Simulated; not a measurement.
# The GaAs/GaP superlattice along [001]: levels across the interface, part 2 of 3

Wanted: how the levels line up in the GaAs/GaP superlattice along [001].

DFT, LDA, plane-wave PAW, scalar-relativistic; PAW set soft_1.

So far: Starting point; Relaxation; Layer-resolved bands, DOS and potential.

### Step 3. Layer-resolved bands, DOS and potential (continued)

Maxima picked by a test of local sharpness, so broad peaks and shoulders can be missing; peaks within 0.45 eV of a curve's cut are left out. Valence peaks, by row:

```
photon energy (eV)  binding energy (eV)  height (% of the maximum within 13 eV)  main shell  its share (%)
              21.2                10.56                                   11.41       Ga 4p          63.93
              21.2                6.559                                   46.71       As 4p          70.61
              21.2                2.308                                     100       As 4p          63.64
               100                14.96                                    1649       Ga 3d          99.83
               100                10.86                                   55.21       Ga 3d          53.35
               100                6.609                                   34.11        P 3p          36.68
               100                2.409                                    36.6        P 3p          71.46
              1487                14.96                                    1076       Ga 3d          99.31
              1487                10.76                                     100       As 4s          39.91
              1487                6.609                                   76.44       Ga 4s          52.59
              1487                2.558                                   64.12       As 4p           49.9
              8048                14.96                                   67.31       Ga 3d          87.37
              8048                10.76                                     100       As 4s          63.13
              8048                6.609                                   78.85       Ga 4s          76.49
              8048                3.659                                   28.72       Ga 4s          32.38
              8048                2.708                                   31.31       As 4p          41.41
              9252                14.96                                   53.17       Ga 3d          84.03
              9252                10.76                                     100       As 4s          64.32
              9252                6.609                                   78.56       Ga 4s          77.81
              9252                3.659                                    27.2       Ga 4s          34.64
              9252                2.759                                   29.13       As 4p          38.48
```

The planar mean, electrostatic potential oscillates, so the rows of the table below give means over windows of 1.49 Å about each position, cut where the curve ends. Its maxima inside the range that stand out by 2 % of the span (Å: eV): 1.3: -0.182, 2.8: 2.30, 4.2: -0.130, 5.5: 2.27, 7.0: -0.146, 8.3: 2.32, 9.7: -0.170, 11.1: 2.24, 13.7: 2.25, 16.2: 2.18, 18.9: 2.23. Its minima: 0.7: -2.28, 2.1: -2.24, 3.6: -2.33, 4.8: -2.30, 6.4: -2.25, 7.6: -2.32, 9.1: -2.30, 10.4: -2.22, 12.3: -4.83, 15.0: -4.85, 17.5: -4.85, 20.1: -4.83.

From the valence-band maximum. Planar mean, electrostatic potential against z; means over each step:

z (Å), planar mean, electrostatic potential (eV) and a bar from the least value:
```
     0.74      -0.39 ##########################
     2.23      -0.12 ############################
     3.72      -0.77 #######################
     5.21       0.11 #############################
     6.70      -1.12 ####################
     8.19       0.20 ##############################
     9.68      -1.31 ###################
    11.17       0.01 #############################
    12.66      -3.32 ####
    14.15      -1.09 ####################
    15.64      -1.62 ################
    17.13      -2.86 #######
    18.62      -0.25 ###########################
    20.11      -3.80
```

Shapes are the site's partial DOS without matrix elements, which overweights lines from ligand s bands. The intensity by emission energy less the core level's binding energy, zero at the valence-band maximum; read off at these points; 7 of 15 lines; values in % of the unpolarised maximum:

```
emission energy less the core level's binding energy (eV)  Ga K-beta valence  Ga K-beta valence, E along x  Ga K-beta valence, E along y  Ga K-beta valence, E along z  Ga L3-N1  As K-beta valence  As K-beta valence, E along x
                                                    -16.0               4.30                          4.40                          4.40                          4.10      1.86               2.37                          2.39
                                                    -15.0               6.23                          6.38                          6.38                          5.93      3.02               3.10                          3.11
                                                    -14.0               8.94                          9.16                          9.16                          8.50      5.06               3.48                          3.49
                                                    -13.0               15.5                          15.9                          15.9                          14.7      12.9               4.20                          4.23
                                                    -12.0               28.3                          29.1                          29.1                          26.8      27.5               5.59                          5.61
                                                    -11.0               40.8                          42.2                          42.2                          38.2      33.3               6.99                          7.01
                                                    -10.7               41.8                          43.2                          43.2                          39.0      31.1               7.35                          7.38
                                                    -10.0               36.4                          37.5                          37.5                          34.1      20.2               8.34                          8.38
                                                     -9.0               22.4                          22.9                          22.9                          21.3      12.2               11.5                          11.6
                                                     -8.0               18.3                          18.7                          18.7                          17.5      21.3               19.4                          19.7
                                                     -7.0               24.1                          24.5                          24.5                          23.2      79.2               35.1                          35.5
                                                     -6.0               30.9                          31.4                          31.4                          29.8      78.7               44.6                          45.0
                                                     -5.0               41.4                          42.1                          42.1                          39.9      38.7               48.8                          49.1
                                                     -4.0               71.7                          72.8                          72.8                          69.4      25.2               67.8                          68.0
                                                     -3.0               97.5                          98.8                          98.8                          94.8      20.9               92.1                          92.1
                                                     -2.7               99.9                           101                           101                          97.7      18.9               96.9                          96.8
                                                     -2.6              100.0                           101                           101                          98.0      18.2               98.0                          97.9
                                                     -2.0               93.1                          93.3                          93.3                          92.6      13.6               99.2                          98.7
                                                     -1.0               60.3                          59.7                          59.7                          61.6      6.44               76.9                          76.1
                                                      0.0               28.5                          28.2                          28.2                          29.2      2.68               41.7                          41.0
                                                      1.0               14.0                          13.9                          13.9                          14.2      1.59               20.6                          20.3
```

The spectra weight each projected shell by its atomic cross section (Dirac–Hartree–Slater) and angular factor, for linear light with the analyser at 0° from the polarisation. Broadening, on top of any smearing of the DOS itself: a Gaussian of 0.2 eV and a Lorentzian of 0.2 eV plus 0.05 times the binding energy (full widths), Fermi edge at 20 K. Curves are cut 10 eV under the photon energy, above any shell that the free atom's threshold puts out of reach, or at the lower edge of the window: 11.2 eV at 21.2 eV, 16.9 eV at 100 eV, 16.9 eV at 1486.7 eV, 16.9 eV at 8047.8 eV and 16.9 eV at 9251.7 eV. Dipole terms alone, which is rough above 3 keV; no background, satellites or final-state effects.

Share of each shell in the spectrum's area (%), by photon energy:

```
shell  21.2 eV  100 eV  1486.7 eV  8047.8 eV  9251.7 eV
Ga 4s      0.2     1.0        4.9       28.0       29.9
Ga 4p     17.0     0.2        2.6        3.7        3.4
Ga 3d      0.0    92.1       75.9       16.0       12.8
As 4s      0.1     1.0        5.1       30.7       32.9
As 4p     63.0     0.4        6.2        9.9        9.3
 P 3s      1.2     1.6        3.9       11.1       11.2
 P 3p     18.6     3.7        1.5        0.6        0.5
```

Cross sections used, in Mb an electron:

```
shell  21.2 eV  100 eV  1486.7 eV  8047.8 eV  9251.7 eV
Ga 4s   0.0091   0.038     5.8e-4     1.6e-5     1.2e-5
Ga 4p     0.35  0.0097     2.1e-4     1.9e-6     1.3e-6
Ga 3d        -    0.81     0.0015     2.2e-6     1.2e-6
As 4s   0.0061   0.057     9.1e-4     2.7e-5     2.0e-5
As 4p      1.3   0.021     5.2e-4     5.3e-6     3.5e-6
 P 3s    0.075   0.097     7.5e-4     1.1e-5     7.2e-6
 P 3p     0.40    0.10     1.6e-4     4.8e-7     2.9e-7
```

Regions along c: GaAs middle from 2.9 to 6.8 Å, GaP middle from 13.7 to 17.5 Å.

States with weight above 0.08 nearest the zero at M of the zone, within the window kept, -7.2 to 3.5 eV (levels that the program groups as degenerate share a row):

```
E (eV)  weight, total  weight, GaAs middle  weight, GaP middle
 -2.75           2.00                 0.41                0.32
 -2.72           1.00                 0.18                0.15
 -2.72           1.00                 0.21                0.19
  1.37           2.00                 0.39                0.33
  1.63           1.00                 0.16                0.15
  1.63           1.00                 0.22                0.20
  2.60           2.00                 0.29                0.21
  2.62           2.00                 0.41                0.56
  2.85           1.00                 0.12                0.13
  2.85           1.00                 0.06                0.06
```

States with weight above 0.08 nearest the zero at Γ of the zone, within the window kept, -7.2 to 3.5 eV (levels that the program groups as degenerate share a row):

```
E (eV)  weight, total  weight, GaAs middle  weight, GaP middle
 -1.01           2.00                 0.35                0.70
 -0.92           2.00                 0.27                0.12
 -0.22           2.00                 0.58                0.17
  0.00           1.00                 0.18                0.18
  0.70           1.00                 0.08                0.36
  0.74           1.00                 0.13                0.26
  0.77           1.00                 0.01                0.38
  1.04           1.00                 0.15                0.10
  1.21           1.00                 0.15                0.04
  1.49           1.00                 0.28                0.17
```

The largest force component on a free atom is 0.028 eV/Å, so the atoms are at rest for these settings too.

### Step 4. An end member: GaAs

System of this step: GaAs. It takes space group F-43m (No. 216, cubic). Conventional cell: a = 5.654 Å, b = 5.654 Å, c = 5.654 Å, α = 90.00°, β = 90.00°, γ = 90.00°. Nearest to Ga lie 4 As at 2.45 Å. Nearest to As lie 4 Ga at 2.45 Å. Farther neighbours are not listed.

The pure end member fixes one end of the scale.

input.yaml

```yaml
crystal:
  lattice:
    - [3.9977696088, 0.0, 0.0]
    - [0.0, 3.9977696088, 0.0]
    - [0.0, 0.0, 5.6537]
  atoms:
    - { symbol: Ga, position: [0.0, 0.0, 0.0] }
    - { symbol: As, position: [0.5, 0.0, 0.25] }
    - { symbol: Ga, position: [0.5, 0.5, 0.5] }
    - { symbol: As, position: [0.0, 0.5, 0.75] }
kpoints:
  mp_grid: { grid: [8, 8, 6] }
scf:
  occupations: { method: fermi_dirac, width: 0.02 }
  n_extra_bands: 8
hamiltonian:
  xc: lda
  pseudopotentials: { kind: paw, paw: { folder: soft_1 }, xc_functional: pbe }
output:
  forces: true
  stress: true
  write_potential: true
  volumetric_format: []
  dos:
    projected: true
    de: 0.05
    e_range: [-30, 12]
    nscf_kmesh: { grid: [12, 12, 8] }
```

Command:

```console
$ dft run input.yaml --threads 4 --pin off --max-ram 11264MiB --backend cpu --events-out ev --progress --plain --runs-dir out
```

It took 11 s on 4 threads of Arm Neoverse V2, shared host; peak memory 0.52 GiB; 45 s of CPU time.

Numbers from this step:

```
free energy                                    : -16962.5962 eV
Fermi energy                                   : 7.766 eV
symmetry operations                            : 16
pressure                                       : -1.890 GPa
gap on the k-mesh                              : 0.2877 eV
share of occupied states in no projected shell : 0.0018 of the occupied states in the window
```

Maxima picked by a test of local sharpness, so broad peaks and shoulders can be missing; peaks within 0.45 eV of a curve's cut are left out. Valence peaks, by row:

```
photon energy (eV)  binding energy (eV)  height (% of the maximum within 13 eV)  main shell  its share (%)
              21.2                10.69                                   7.307       Ga 4p          69.16
              21.2                6.443                                   48.22       As 4p          94.58
              21.2                2.243                                     100       As 4p          87.98
              40.8                14.84                                   835.1       Ga 3d          99.25
              40.8                10.79                                   86.23       As 4s          63.95
              40.8                6.443                                   89.91       As 4p          46.02
              40.8                2.293                                     100       As 4p          79.57
               100                14.84                                    1482       Ga 3d          99.89
               100                10.99                                   50.75       Ga 3d          58.66
               100                6.443                                   21.21       Ga 4s          49.65
               100                2.443                                    12.1       As 4p          43.75
              1487                14.84                                   862.2       Ga 3d           99.2
              1487                10.79                                     100       As 4s           69.8
              1487                6.443                                      78       Ga 4s           47.1
              1487                2.293                                   74.93       As 4p          73.52
              9252                14.89                                    35.9       Ga 3d          78.63
              9252                10.74                                     100       As 4s          89.21
              9252                6.443                                   62.41       Ga 4s          70.65
              9252                2.493                                   28.03       As 4p          55.99
```

From the valence-band maximum. Planar mean, electrostatic potential against z:

```
z (Å)  planar mean, electrostatic potential (eV)
 0.00                                       2.43
 0.14                                       2.13
 0.28                                       1.34
 0.42                                      0.159
 0.57                                      -1.15
 0.71                                      -2.02
 0.85                                      -2.08
 0.99                                      -1.51
 1.13                                     -0.791
 1.27                                     -0.228
 1.55                                     -0.228
 1.70                                     -0.791
 1.84                                      -1.51
 1.98                                      -2.08
 2.12                                      -2.02
 2.26                                      -1.15
 2.40                                      0.159
 2.54                                       1.34
 2.69                                       2.13
 2.83                                       2.43
 2.97                                       2.13
 3.11                                       1.34
 3.25                                      0.159
 3.39                                      -1.15
 3.53                                      -2.02
 3.67                                      -2.08
 3.82                                      -1.51
 3.96                                     -0.791
 4.24                                    -0.0018
 4.38                                     -0.228
 4.52                                     -0.791
 4.66                                      -1.51
 4.81                                      -2.08
 4.95                                      -2.02
 5.09                                      -1.15
 5.23                                      0.159
 5.37                                       1.34
 5.51                                       2.13
```

Recipe: projected DOS times atomic cross section and asymmetry factor (linear light, 0° from the polarisation), occupied states only, Fermi edge at 300 K, a Lorentzian width of 0.2 eV growing by 0.05 eV per eV of binding energy, and a resolution of 0.3 eV. Curves are cut 10 eV under the photon energy, above any shell that the free atom's threshold puts out of reach, or at the lower edge of the window: 11.2 eV at 21.2 eV, 16.5 eV at 40.8 eV, 16.5 eV at 100 eV, 16.5 eV at 1486.7 eV and 16.5 eV at 9251.7 eV. Matrix elements of the solid and inelastic losses aren't modelled, nor non-dipole terms, which matter above 3 keV.

How the area divides among the shells (%):

```
shell  21.2 eV  40.8 eV  100 eV  1486.7 eV  9251.7 eV
Ga 4s      0.2      4.7     1.0        4.7       23.3
Ga 4p     11.9      2.7     0.2        2.4        2.5
Ga 3d      0.0     68.5    95.8       71.6        9.7
As 4s      0.1      7.5     2.0        9.7       50.5
As 4p     87.9     16.5     0.9       11.6       14.0
```

Cross sections used, in Mb an electron:

```
shell  21.2 eV  40.8 eV  100 eV  1486.7 eV  9251.7 eV
Ga 4s   0.0091    0.067   0.038     5.8e-4     1.2e-5
Ga 4p     0.35    0.035  0.0097     2.1e-4     1.3e-6
Ga 3d        -     0.40    0.81     0.0015     1.2e-6
As 4s   0.0061    0.082   0.057     9.1e-4     2.0e-5
As 4p      1.3     0.10   0.021     5.2e-4     3.5e-6
```

[end of part 2 of 3]

[Logs are printed without paths, hosts, clocks, repeated set-up lines and the standing remarks that a program may print on its own settings, such as how far it seeks lower states.]

[Hosts, paths, dates, database ids (printed as entryN), source tags and the programs' standing remarks are cut or masked in the printed files.]

[Maps of the electrostatic potential energy from the program leave out the sawtooth potential of an applied field or a dipole correction, so their vacuum need not be flat; work functions include it.]
